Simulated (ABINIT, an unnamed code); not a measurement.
# Lattice dynamics of TaC (Fm-3m) in two programs, part 2 of 4

Aim: the phonon dispersion of TaC (Fm-3m), checked by a second program.

ABINIT 10.8.3; DFT PBEsol, scalar-relativistic, plane waves, PseudoDojo norm-conserving pseudopotentials.

So far. Step 3 (Relaxing the cell and atoms): The volume changes by -0.4 % in this run and stands -0.4 % from the first cell. Step 4 (Ground state): The cell stands at -0.29 GPa: the relaxation ran with a smoothed and higher cutoff, and the difference is a stress of the finite basis. The relaxed cell has a = 4.439 Å (conventional setting).

The database entry behind the starting cell differs from later determinations by our own check (0.1 to 0.3 % short, probably kX units), so it need not match the best structure at ambient conditions.

### Step 5. Zone-centre response

At q = 0 one unit cell holds all displacements. The response is solved for single atoms along the cell's directions, and symmetry skips those that follow from others. The crystal is treated as a metal, which screens a static field, so no field response is asked.

Input file dfpt_gamma.abi:

```

# common to the responses
getwfk_filepath "gso_WFK"
kptopt 2
nqpt 1
qpt 0.0 0.0 0.0
asr 0
chneut 0

# displacements
rfphon 1
rfatpol 1 2
rfdir 1 1 1
tolvrs 1.0d-10
prtwf 0
prtpot 1

# basis, mesh and filling
ecut 37.0
ngkpt 10 10 10
nshiftk 1
shiftk 0.0 0.0 0.0
istwfk *1
occopt 7
tsmear 0.01
nband 15
nstep 100
diemac 1000000.0
prtebands 0
prtgsr 0

# cell and atoms
acell 5.932223766 5.932223766 5.932223766
rprim 
    0.0 0.7071067812 0.7071067812
    0.7071067812 0.0 0.7071067812
    0.7071067812 0.7071067812 0.0
ntypat 2
znucl 73 6
natom 2
typat 1 2
xred 
    0.0 0.0 0.0
    0.5 0.5 0.5
pp_dirpath "./pseudo"
pseudos "Ta.upf, C.upf"
```

On the command line:

```sh
$ OMP_NUM_THREADS=1 mpirun -n 4 abinit dfpt_gamma.abi > dfpt_gamma.log
```

Numbers of over 12 decimals in the logs are rounded to 6 here.

dfpt_gamma.abo, the main output file:

```text
[banners, grids, parts of the stress and lines that vanish by symmetry left out]
- input  file    -> dfpt_gamma.abi
- output file    -> dfpt_gamma.abo
- root for input  files -> dfpt_gammai
- root for output files -> dfpt_gammao

 Symmetries : space group Fm -3 m (#225); Bravais cF (face-center cubic)
================================================================================
 Values of the parameters that define the memory need of the present run (RF).
     intxc =       0      iscf =       7    lmnmax =       8     lnmax =       8
     mgfft =      36  mpssoang =       4    mqgrid =    3001     natom =       2
  nloc_mem =       1    nspden =       1   nspinor =       1    nsppol =       1
      nsym =      48    n1xccc =    2501    ntypat =       2    occopt =       7
   xclevel =       2
-    mband =          15        mffmem =           1         mkmem =         126
-   mkqmem =         126        mk1mem =         126           mpw =        1604
      nfft =       46656          nkpt =         504
- my_mband =          15
================================================================================
================================================================================

--------------------------------------------------------------------------------
------------- Echo of variables that govern the present computation ------------
--------------------------------------------------------------------------------
-
- outvars: echo of selected default values
-   iomode0 =  0 , fftalg0 =312 , wfoptalg0 =  0
-
- outvars: echo of global parameters not present in the input file
-  max_nthreads =    1
-
 -outvars: echo values of preprocessed input variables
 [... echo left out ...]
================================================================================

 chkinp: Checking input parameters for consistency.

[...]
== DATASET  1 ==================================================================
-   mpi_nproc: 4, omp_nthreads: 1 (-1 if OMP is not activated)

--- !DatasetInfo
iteration_state: {dtset: 1, }
dimensions: {natom: 2, nkpt: 504, mband: 15, nsppol: 1, nspinor: 1, nspden: 1, mpw: 1604, }
cutoff_energies: {ecut:  37.0, pawecutdg:  -1.0, }
electrons: {nelect:   1.70000000E+01, charge:   0.00000000E+00, occopt:   7.00000000E+00, tsmear:   1.00000000E-02, }
meta: {optdriver: 1, rfphon: 1, }
...

 mkfilename: getwfk from: gso_WFK

 Real(R)+Recip(G) space primitive vectors, cartesian coordinates (Bohr,Bohr^-1):
 R(1)=  0.0000000  4.1947157  4.1947157  G(1)= -0.1191976  0.1191976  0.1191976
 R(2)=  4.1947157  0.0000000  4.1947157  G(2)=  0.1191976 -0.1191976  0.1191976
 R(3)=  4.1947157  4.1947157  0.0000000  G(3)=  0.1191976  0.1191976 -0.1191976
 Unit cell volume ucvol=  1.4761741E+02 bohr^3
 Angles (23,13,12)=  6.00000000E+01  6.00000000E+01  6.00000000E+01 degrees
 setup1 : take into account q-point for computing boxcut.

 getcut: wavevector=  0.0000  0.0000  0.0000  ngfft=  36  36  36
         ecut(hartree)=     37.000   => boxcut(ratio)=   2.21625

 getcut : COMMENT -
  Note that boxcut > 2.2 ; recall that boxcut=Gcut(box)/Gcut(sphere) = 2
  is sufficient for exact treatment of convolution.
  Such a large boxcut is a waste : you could raise ecut
  e.g. ecut=   45.433868 Hartrees makes boxcut=2

--- Pseudopotential description ------------------------------------------------
- pspini: atom type   1  psp file is ./pseudo/Ta.upf

- pspini: atom type   2  psp file is ./pseudo/C.upf

   4.42967276E+02                                ecore*ucvol(ha*bohr**3)
--------------------------------------------------------------------------------

 ==>  initialize data related to q vector <==

 The list of irreducible perturbations for this q vector is:
    1)    idir= 1    ipert=   1
    2)    idir= 1    ipert=   2

[...]
The perturbation idir=   2  ipert=   1 is
 symmetric of a previously calculated perturbation.
 So, its SCF calculation is not needed.

 The perturbation idir=   3  ipert=   1 is
 symmetric of a previously calculated perturbation.
 So, its SCF calculation is not needed.

 The perturbation idir=   2  ipert=   2 is
 symmetric of a previously calculated perturbation.
 So, its SCF calculation is not needed.

 The perturbation idir=   3  ipert=   2 is
 symmetric of a previously calculated perturbation.
 So, its SCF calculation is not needed.

--------------------------------------------------------------------------------
 Perturbation wavevector (in red.coord.)   0.000000  0.000000  0.000000
 Perturbation : displacement of atom   1   along direction   1
 Found     4 symmetries that leave the perturbation invariant.

[...]
dfpt_looppert : total number of electrons, from k and k+q
  fully or partially occupied states are    1.700000E+01 and    1.700000E+01.
 Initialisation of the first-order wave-functions :
  ireadwf=   0

--- !BeginCycle
iteration_state: {dtset: 1, }
solver: {iscf: 7, nstep: 100, nline: 4, wfoptalg: 0, }
tolerances: {tolvrs: 1.00E-10, }
...

     iter   2DEtotal(Ha)        deltaE(Ha) residm    vres2
-ETOT  1   5.081478     -1.490E+03 4.026E+00 4.275E+02
 ETOT  2   4.767017     -3.145E-01 6.682E-01 1.107E+01
 ETOT  3   4.762979     -4.038E-03 5.597E-02 3.047E-02
 ETOT  4   4.762971     -8.332E-06 1.369E-02 8.141E-04
 ETOT  5   4.762970     -1.915E-07 2.428E-03 5.078E-05
[...]
At SCF step    8       vres2   =  6.81E-11 < tolvrs=  1.00E-10 =>converged.
[...]
Mean square residual over all n,k,spin=   26.788E-09; max=  38.134E-06

 Thirteen components of 2nd-order total energy (hartree) are
 1,2,3: 0th-order hamiltonian combined with 1st-order wavefunctions
     kin0=   8.15256737E+02 eigvalue=   7.71167754E+01  local=  -5.19924645E+02
 4,5,6: 1st-order hamiltonian combined with 1st and 0th-order wfs
 loc psp =  -2.04339950E+03  Hartree=   4.53511796E+02     xc=  -9.13210282E+01
 note that "loc psp" includes a xc core correction that could be resolved
 7,8,9: eventually, occupation + non-local contributions
    edocc=   3.15665446E+02     enl0=   4.39699020E+02   enl1=  -9.36608703E+02
 1-9 gives the relaxation energy (to be shifted if some occ is /=2.0)
   erelax=  -1.49000410E+03
 10,11,12 Non-relaxation  contributions : frozen-wavefunctions and Ewald
 fr.local=   9.33294332E+02 fr.nonlo=   4.69787261E+02  Ewald=   5.19265449E+01
 13,14 Frozen wf xc core corrections (1) and (2)
 frxc 1  =  -1.54869994E+02  frxc 2 =   1.94628928E+02
 Resulting in :
 2DEtotal=    0.4762970317E+01 Ha. Also 2DEtotal=    0.129607024966E+03 eV
    (2DErelax=   -1.4900041011E+03 Ha. 2DEnonrelax=    1.4947670715E+03 Ha)
    (  non-var. 2DEtotal :    4.7629708419E+00 Ha)

[...]
Perturbation wavevector (in red.coord.)   0.000000  0.000000  0.000000
 Perturbation : displacement of atom   2   along direction   1
 Found     4 symmetries that leave the perturbation invariant.

--------------------------------------------------------------------------------

--------------------------------------------------------------------------------

 dfpt_looppert : total number of electrons, from k and k+q
  fully or partially occupied states are    1.700000E+01 and    1.700000E+01.
 Initialisation of the first-order wave-functions :
  ireadwf=   0

--- !BeginCycle
iteration_state: {dtset: 1, }
solver: {iscf: 7, nstep: 100, nline: 4, wfoptalg: 0, }
tolerances: {tolvrs: 1.00E-10, }
...

     iter   2DEtotal(Ha)        deltaE(Ha) residm    vres2
-ETOT  1   6.042063     -5.555E+02 3.443E+00 5.145E+03
[...]
ETOT  8   4.763725     -3.638E-12 1.176E-05 1.303E-10
 ETOT  9   4.763725      4.434E-12 1.244E-06 4.283E-11

 At SCF step    9       vres2   =  4.28E-11 < tolvrs=  1.00E-10 =>converged.
[...]
Mean square residual over all n,k,spin=   66.247E-11; max=  12.443E-07

 Thirteen components of 2nd-order total energy (hartree) are
 1,2,3: 0th-order hamiltonian combined with 1st-order wavefunctions
     kin0=   5.69064475E+02 eigvalue=  -4.11154789E+01  local=  -1.88696493E+02
 4,5,6: 1st-order hamiltonian combined with 1st and 0th-order wfs
 loc psp =  -2.34467679E+02  Hartree=   5.57850119E+01     xc=  -1.68201645E+01
 note that "loc psp" includes a xc core correction that could be resolved
 7,8,9: eventually, occupation + non-local contributions
    edocc=   1.81815378E+01     enl0=   1.60350090E+02   enl1=  -8.79030278E+02
 1-9 gives the relaxation energy (to be shifted if some occ is /=2.0)
   erelax=  -5.56748978E+02
 10,11,12 Non-relaxation  contributions : frozen-wavefunctions and Ewald
 fr.local=   6.59883793E+01 fr.nonlo=   4.45398339E+02  Ewald=   5.19265449E+01
 13,14 Frozen wf xc core corrections (1) and (2)
 frxc 1  =  -1.55420598E+01  frxc 2 =   1.37415005E+01
 Resulting in :
 2DEtotal=    0.4763725302E+01 Ha. Also 2DEtotal=    0.129627569163E+03 eV
    (2DErelax=   -5.5674897848E+02 Ha. 2DEnonrelax=    5.6151270378E+02 Ha)
    (  non-var. 2DEtotal :    4.7637252475E+00 Ha)

[...]
---- first-order wavefunction calculations are completed ----

 ==> Compute Derivative Database <==

 [... matrices left out ...]
  Phonon wavevector (reduced coordinates) :  0.00000  0.00000  0.00000
 Phonon energies in Hartree :
   1.208338E-05  1.208338E-05  1.208338E-05  2.567644E-03  2.567644E-03
   2.567644E-03
 Phonon frequencies in cm-1    :
-  2.651995E+00  2.651995E+00  2.651995E+00  5.635328E+02  5.635328E+02
-  5.635328E+02

== END DATASET(S) ==============================================================
================================================================================

 -outvars: echo values of variables after computation
            acell      5.9322237660E+00  5.9322237660E+00  5.9322237660E+00 Bohr
           etotal      4.7637253020E+00
            fcart      0.0000000000E+00  0.0000000000E+00  0.0000000000E+00
           strten      0.0000000000E+00  0.0000000000E+00  0.0000000000E+00
================================================================================
```

Numbers from this step:

- largest acoustic frequency at the zone centre before the sum rule: 2.65 cm⁻¹
- highest optical zone-centre mode (no LO-TO term): 563.5 cm⁻¹
- lowest optical zone-centre mode: 563.5 cm⁻¹

The acoustic modes at Γ come out as far as 2.6 cm⁻¹ from zero, where they should vanish, a small numerical error.

### Step 6. Linear response on the mesh

Linear response treats each wavevector of the 2×2×2 mesh in the unit cell; the first-order potentials are kept for the electron-phonon matrix elements.

Input file dfpt_q.abi:

```
ndtset 2

# wavevectors
qpt1 0.5 0.0 0.0
qpt2 0.5 0.5 0.0

# displacements
getwfk_filepath "gso_WFK"
getwfq_filepath "gso_WFK"
kptopt 3
nqpt 1
rfphon 1
rfatpol 1 2
rfdir 1 1 1
tolvrs 1.0d-10
prtwf 0
prtpot 1

# basis, mesh and filling
ecut 37.0
ngkpt 10 10 10
nshiftk 1
shiftk 0.0 0.0 0.0
istwfk *1
occopt 7
tsmear 0.01
nband 15
nstep 100
diemac 1000000.0
prtebands 0
prtgsr 0

# cell and atoms
acell 5.932223766 5.932223766 5.932223766
rprim 
    0.0 0.7071067812 0.7071067812
    0.7071067812 0.0 0.7071067812
    0.7071067812 0.7071067812 0.0
ntypat 2
znucl 73 6
natom 2
typat 1 2
xred 
    0.0 0.0 0.0
    0.5 0.5 0.5
pp_dirpath "./pseudo"
pseudos "Ta.upf, C.upf"
```

On the command line:

```sh
$ OMP_NUM_THREADS=1 mpirun -n 4 abinit dfpt_q.abi > dfpt_q.log
```

dfpt_q.abo, the main output file:

```text
[banners, grids, parts of the stress and lines that vanish by symmetry left out]
- input  file    -> dfpt_q.abi
- output file    -> dfpt_q.abo
- root for input  files -> dfpt_qi
[...]
DATASET    1 : space group Fm -3 m (#225); Bravais cF (face-center cubic)
[...]
nfft =       46656          nkpt =        1000
[...]
DATASET    2 : space group Fm -3 m (#225); Bravais cF (face-center cubic)
[...]
nfft =       46656          nkpt =        1000
[...]
== DATASET  1 ==================================================================
[...]
cutoff_energies: {ecut:  37.0, pawecutdg:  -1.0, }
[...]
Perturbation : displacement of atom   1   along direction   1
[...]
-ETOT  1   7.318534     -1.802E+03 4.124E+00 3.962E+04
 ETOT  2   6.021928     -1.297E+00 9.525E-01 1.990E+04
 ETOT  3   3.313960     -2.708E+00 1.960E-02 5.519E+02
 ETOT  4   3.237654     -7.631E-02 3.498E-04 1.656E+00
 ETOT  5   3.237448     -2.060E-04 5.672E-05 4.337E-03
[...]
At SCF step   10       vres2   =  8.35E-12 < tolvrs=  1.00E-10 =>converged.
[...]
Perturbation : displacement of atom   1   along direction   2
[...]
-ETOT  1   2.276296     -1.516E+03 3.540E+00 5.943E+02
[...]
At SCF step    8       vres2   =  1.42E-11 < tolvrs=  1.00E-10 =>converged.
[...]
Perturbation : displacement of atom   2   along direction   1
[...]
-ETOT  1   12.845386875701     -5.784E+02 2.934E+00 5.753E+04
[...]
At SCF step   11       vres2   =  1.54E-12 < tolvrs=  1.00E-10 =>converged.
[...]
Perturbation : displacement of atom   2   along direction   2
[...]
-ETOT  1   7.947304     -5.558E+02 3.452E+00 6.527E+03
[...]
At SCF step   10       vres2   =  2.10E-11 < tolvrs=  1.00E-10 =>converged.
[...]
Phonon wavevector (reduced coordinates) :  0.50000  0.00000  0.00000
 Phonon energies in Hartree :
[...]
Phonon frequencies in cm-1    :
-  8.999783E+01  8.999783E+01  1.268908E+02  6.327698E+02  6.327698E+02
-  6.848261E+02
[...]
== DATASET  2 ==================================================================
[...]
cutoff_energies: {ecut:  37.0, pawecutdg:  -1.0, }
[...]
Perturbation : displacement of atom   1   along direction   1
[...]
-ETOT  1   9.541454     -1.698E+03 3.954E+00 1.359E+04
[...]
At SCF step   11       vres2   =  1.08E-11 < tolvrs=  1.00E-10 =>converged.
[...]
Perturbation : displacement of atom   2   along direction   1
[...]
-ETOT  1   8.631294     -5.730E+02 3.244E+00 2.037E+04
[...]
ETOT  9   5.961035     -1.496E-10 3.590E-07 6.465E-10
 ETOT 10   5.961035     -4.889E-12 2.109E-07 1.608E-11
 At SCF step   10       vres2   =  1.61E-11 < tolvrs=  1.00E-10 =>converged.
[...]
Phonon wavevector (reduced coordinates) :  0.50000  0.50000  0.00000
 Phonon energies in Hartree :
[...]
Phonon frequencies in cm-1    :
-  1.533343E+02  1.533343E+02  1.796440E+02  5.961697E+02  5.961697E+02
-  6.312072E+02
[...]
strten1     0.0000000000E+00  0.0000000000E+00  0.0000000000E+00
           strten2     0.0000000000E+00  0.0000000000E+00  0.0000000000E+00
================================================================================
```

Read from the output:

```
lowest mode on the q mesh (acoustic ones at the zone centre apart) : 90 cm⁻¹
```

Frequencies (cm⁻¹) before the sum rule at the irreducible wavevectors but Γ, which is solved apart; negative means imaginary. Frequencies by wavevector:

| q (fractions) | star | mode 1 | mode 2 | mode 3 | mode 4 | mode 5 | mode 6 |
| --- | --- | --- | --- | --- | --- | --- | --- |
| 0.5 0 0 | 4 | 90 | 90 | 126.9 | 632.8 | 632.8 | 684.8 |
| 0.5 0.5 0 | 3 | 153.3 | 153.3 | 179.6 | 596.2 | 596.2 | 631.2 |

(Part 2 of 4 ends here.)

[Host names and launcher messages were left out of these logs when they were recorded.]

[Logs are printed without paths, hosts, clocks, repeated set-up lines and the standing remarks that a program may print on its own settings, such as how far it seeks lower states.]

[Hosts, paths, dates, database ids (printed as entryN), source tags and the programs' standing remarks are cut or masked in the printed files.]
